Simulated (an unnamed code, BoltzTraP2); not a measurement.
# Carriers in ZnS

Wanted: the gap, valleys, effective masses and constant-relaxation-time transport of ZnS.

Method: DFT PBEsol, scalar-relativistic, plane waves, PAW, in the unnamed code.

**Measured values to reproduce.**

For ZnS, zincblende (literature value, sample not described, 19 K), “Electronic, vibrational, and thermodynamic properties of ZnS (zincblende and rocksalt structure)” (2009, arxiv:0911.5022) quotes earlier work: band gap (direct gap E0 at Gamma) 3.85 eV [literature value at 19 K; includes electron-phonon renormalization, which the paper puts …].

This is a report of a sequence of runs, with most program output left out.

The database entry behind the starting cell differs from later determinations by our own check (about 0.1 % short), so it need not match the best structure at ambient conditions.

**1. The starting structure**

Symmetry: F-43m, No. 216, cubic system. Conventional cell: a = 5.404 Å, b = 5.404 Å, c = 5.404 Å, α = 90.00°, β = 90.00°, γ = 90.00°. Zn has 4 S at 2.34 Å nearest. Nearest to S lie 4 Zn at 2.34 Å. Farther neighbours and most contacts between anions are not listed.

**2. A first look on a coarse mesh**

A cheap first run: it tells metal from semiconductor and sets the mesh and the occupations of what follows.

Contents of input.yaml:

```yaml
crystal:
  lattice:
    - [0.0, 2.702, 2.702]
    - [2.702, 0.0, 2.702]
    - [2.702, 2.702, 0.0]
  atoms:
    - { symbol: Zn, position: [0.75, 0.75, 0.75] }
    - { symbol: S, position: [0.0, 0.0, 0.0] }
kpoints:
  mp_grid: { grid: [6, 6, 6] }
hamiltonian:
  xc: pbesol
scf:
  occupations: { method: gaussian, width: 0.05 }
output:
  forces: true
  stress: true
  eigenvalues: true
```

Run with:

```bash
$ dft run input.yaml --threads 4 --pin off --max-ram 9216MiB --backend cpu --events-out ev --progress --plain --runs-dir out
```

Run time: 0.47 s. Hardware: 4 threads of Arm Neoverse V1, shared host; peak memory 0.29 GiB.

This step gave:

```
free energy                         : -4167.4304 eV
pressure                            : -1.951 GPa
energy per atom                     : -2083.7152 eV
volume per atom                     : 19.73 Å³
VBM k                               : 0, 0, 0
CBM k                               : 0, 0, 0
gap on the ground-state mesh        : 1.971 eV
direct gap on the ground-state mesh : 1.971 eV
```

The cell starts stretched (-2.0 GPa), and the mesh shows a gap of 1.97 eV.

**3. The cell as tabulated**

The cell keeps its given size, so that the results do not carry the functional's error in volume. Symmetry or small forces leave the ions in place.

input.yaml, the sections that differ from step 2:

```yaml
kpoints:
  mp_grid: { grid: [10, 10, 10] }
scf:
  occupations: { method: gaussian, width: 0.02 }
output:
  forces: true
  stress: true
  eigenvalues: true
  populations: true
  write_density: true
  write_potential: true
  elf: true
  volumetric_format: npy
# crystal, hamiltonian: as in step 2
```

Elapsed: 1.1 s, on 4 threads; peak memory 0.33 GiB; 3.8 s of CPU time.

Numbers from this step:

```
free energy                         : -4167.4340 eV
pressure                            : -1.973 GPa
energy per atom                     : -2083.7170 eV
gap on the ground-state mesh        : 1.972 eV
direct gap on the ground-state mesh : 1.972 eV
```

Valence density in the ac plane of a cell with a along [110], b along [-110] and c along [001] of the cube at fractional y = 0.000, with atoms of Zn and S within 0.2 Å of it. It is the smooth field of the valence electrons, not physical close to the nuclei.

Ten steps, logarithmic in the rise over the least value, from '0' (0 e/Å³) to '9' (33 e/Å³), each cell a mean:
```
222100012222210000122
221000001222210000122
110000000111100000011
000000000000000000000
000000000000000000000
000000000000000000000
000000000000000000000
000001000000000110000
000123210000002332000
000268620000014874100
111379731111125995111
221246421222213663122
332112112333221221223
132100012312321001232
```
Columns run along a (7.6 Å), rows up along c (5.4 Å), edges of the conventional cell, whose origin can differ from the input's. Atoms in or near the plane, at fractional coordinates: Zn at (0.75, 0.25), Zn at (0.25, 0.25), S at (0.50, 0.00), S at (0.00, 0.00).

Electrostatic potential energy in the ac plane of a cell with a along [110], b along [-110] and c along [001] of the cube at fractional y = 0.000, with atoms of Zn and S within 0.2 Å of it. With pseudopotentials it is smooth inside the atoms' cores, unlike the true potential.

Values in eV, 8 rows by 16 columns, each cell a mean:
```
-27 -14   6  10  10   8  -5 -26 -27 -14   6  10  10   8  -5 -26
  3   7  10  11  11  10   9   5   3   7  10  11  11  10   9   5
 10  10  11  11  11  11  10  10  10  10  11  11  11  11  10  10
 10  10  10  10  10  10  10  10  10  10  10  10  10  10  10  10
 10   9   6  -3  -5   3   8  10  10   9   6  -3  -5   3   8  10
  9   7  -9 -30 -32 -19   4   9   9   7  -9 -30 -32 -19   4   9
 -4   2  -6 -26 -29 -14   3  -2  -4   2  -6 -26 -29 -14   3  -2
-27 -19   3   3   2   5  -9 -29 -27 -19   3   3   2   5  -9 -29
```
Columns run along a (7.6 Å; values clipped at the 3rd and 97th percentile), rows up along c (5.4 Å), edges of the conventional cell, whose origin can differ from the input's. Atoms in or near the plane, at fractional coordinates: Zn at (0.75, 0.25), Zn at (0.25, 0.25), S at (0.50, 0.00), S at (0.00, 0.00).

ELF in the ac plane of a cell with a along [110], b along [-110] and c along [001] of the cube at fractional y = 0.000, with atoms of Zn and S within 0.2 Å of it. It is the smooth field of the valence electrons, not physical close to the nuclei.

Ten even steps from '0' (0.00) to '9' (0.86), each cell a mean:
```
379721279735884115884
898510158989863003789
875200025888741001478
532000002454310000134
100000000011000000001
000000000000000000000
000011100000001111000
001111111000011111100
001211121000111111110
221100011222221001222
752100013576420000246
996200126999831001489
799421259978972113798
179731379613994225993
```
Columns run along a (7.6 Å), rows up along c (5.4 Å), edges of the conventional cell, whose origin can differ from the input's. Atoms in or near the plane, at fractional coordinates: Zn at (0.75, 0.25), Zn at (0.25, 0.25), S at (0.50, 0.00), S at (0.00, 0.00).

**4. Bands over the whole zone**

A mesh of 22×22×22 points at fixed density shows where the extrema lie and feeds the interpolation.

input.yaml, the sections that differ from step 3:

```yaml
kpoints:
  mp_grid: { grid: [10, 10, 10] }
  band_path:
    path:
      - [[0.0, 0.0, 0.0], [-0.5, -0.5, 0.0], [-0.375, -0.375, 0.25]]
      - [[-0.375, 0.0, 0.375], [0.0, 0.0, 0.0], [0.0, 0.0, 0.5], [-0.5, -0.25, 0.25], [-0.5, -0.5, 0.0]]
    npoints: 8
scf:
  occupations: { method: gaussian, width: 0.01 }
  n_extra_bands: 8
output:
  eigenvalues: true
  boltztrap: { nscf_kmesh: [22, 22, 22] }
checkpoint:
  read: start.run
  write: ck
  compress: false
  write_wavefunctions: false
  write_every: 100000
# crystal, hamiltonian: as in step 3
```

Run time: 4.8 s. Hardware: 4 threads; peak memory 0.35 GiB; 18 s of CPU time.

Electronic bands along the path, in eV, zero at the Fermi level of the run; v1 is the highest filled band, c1 the lowest empty one:

```
    point     v3     v2     v1    c1    c2    c3     c4
        Γ  -0.99  -0.99  -0.99  0.99  5.29  5.29   5.29
  halfway  -3.59  -2.24  -2.24  3.34  3.50  7.43   7.43
        X  -5.59  -3.23  -3.23  2.25  2.97  9.82  10.85
  halfway  -5.60  -3.62  -3.12  2.57  3.50  9.15   9.94
        U  -5.66  -4.15  -2.81  3.00  4.88  8.22   8.66
jump to K  -5.66  -4.15  -2.81  3.00  4.88  8.22   8.66
  halfway  -4.12  -2.72  -1.48  3.40  5.30  5.92   6.21
        Γ  -0.99  -0.99  -0.99  0.99  5.29  5.29   5.29
  halfway  -3.86  -1.46  -1.46  2.37  5.81  5.91   5.91
        L  -6.35  -1.86  -1.86  2.20  5.81  5.81   7.70
  halfway  -5.93  -3.37  -2.47  3.78  4.82  6.73   7.90
        W  -5.62  -3.79  -3.74  4.57  4.99  6.74   7.05
  halfway  -5.61  -3.52  -3.50  3.13  3.77  8.53   8.79
        X  -5.59  -3.23  -3.23  2.25  2.97  9.82  10.85
```

On this path the gap is direct, 1.97 eV, with the valence top at Γ and the conduction bottom at Γ.

**5. Curvature at the band edges**

The curvature is taken from levels at small steps around each extremum, in 13 directions and at two step lengths.

input.yaml, the sections that differ from step 4:

```yaml
kpoints:
  mp_grid: { grid: [10, 10, 10] }
output:
  eigenvalues: true
  eigenstates:
    kpoints:
      - [0.0, 0.0, 0.0]
      - [0.0, 0.003440293, 0.003440293]
      - [0.003440293, 0.0, 0.003440293]
      - [0.003440293, 0.003440293, 0.0]
      - [0.002432655, 0.002432655, 0.004865309]
      - [-0.002432655, 0.002432655, 0.0]
      - [0.002432655, 0.004865309, 0.002432655]
      - [-0.002432655, 0.0, 0.002432655]
      [... 98 more points cut here ...]
# crystal, hamiltonian, scf, checkpoint: as in step 4
```

Run time: 2.1 s. Hardware: 4 threads; peak memory 0.32 GiB; 7.6 s of CPU time.

This step gave:

```yaml
gap: 1.972 eV
least_direct_gap_at_the_extrema: 1.972 eV
```

Principal masses from central differences at 0.008 and 0.03 1/Å; none where several bands meet, where no mass tensor could be fitted or where the gap at the point is too small for a parabola. Band extrema:

```
      band  point  k1  k2  k3  valleys in the zone  degeneracy  E - E_VBM (eV)  direct gap there (eV)  m1 (m_e)  m2 (m_e)  m3 (m_e)  DOS mass of one valley (m_e)  conductivity mass (m_e)  non-parabolicity (1/eV)
conduction      Γ   0   0   0                    1           1           1.972                  1.972     0.162     0.162     0.162                         0.162                    0.162                        -
   valence      Γ   0   0   0                    1           3               0                  1.972         -         -         -                             -                        -                        -
```

Cartesian directions of the cell. Directional masses, by row:

```
      band  point  branch from the edge  offset from the edge (eV)  m along 100 (m_e)  m along 010 (m_e)  m along 001 (m_e)  m along 110 (m_e)  m along 101 (m_e)  m along 011 (m_e)  m along 111 (m_e)
conduction      Γ                     1                          0              0.161              0.161              0.161              0.162              0.162              0.162              0.162
   valence      Γ                     1                          0              0.685              0.685              0.685               3.52               3.52               3.52               1.48
   valence      Γ                     2                          0              0.685              0.685              0.685              0.684              0.684              0.684               1.48
   valence      Γ                     3                          0              0.175              0.175              0.175              0.145              0.145              0.145              0.137
```

The band alignment (eV, zero at the valence-band maximum):

```
              energy (eV)
conduction Γ         1.97
   valence Γ         0.00
   valence Γ         0.00
   valence Γ         0.00
```

The refined gap is 1.972 eV, within a few meV of the value on the ground-state mesh. The valence top is threefold here, which spin–orbit coupling would split.

(Part 1 of 3 ends here.)

[Launcher and loader lines and one remark on files are left out of these logs.]

[Logs are printed without paths, hosts, clocks, repeated set-up lines and the standing remarks that a program may print on its own settings, such as how far it seeks lower states.]

[Hosts, paths, dates, database ids (printed as entryN), source tags and the programs' standing remarks are cut or masked in the printed files.]
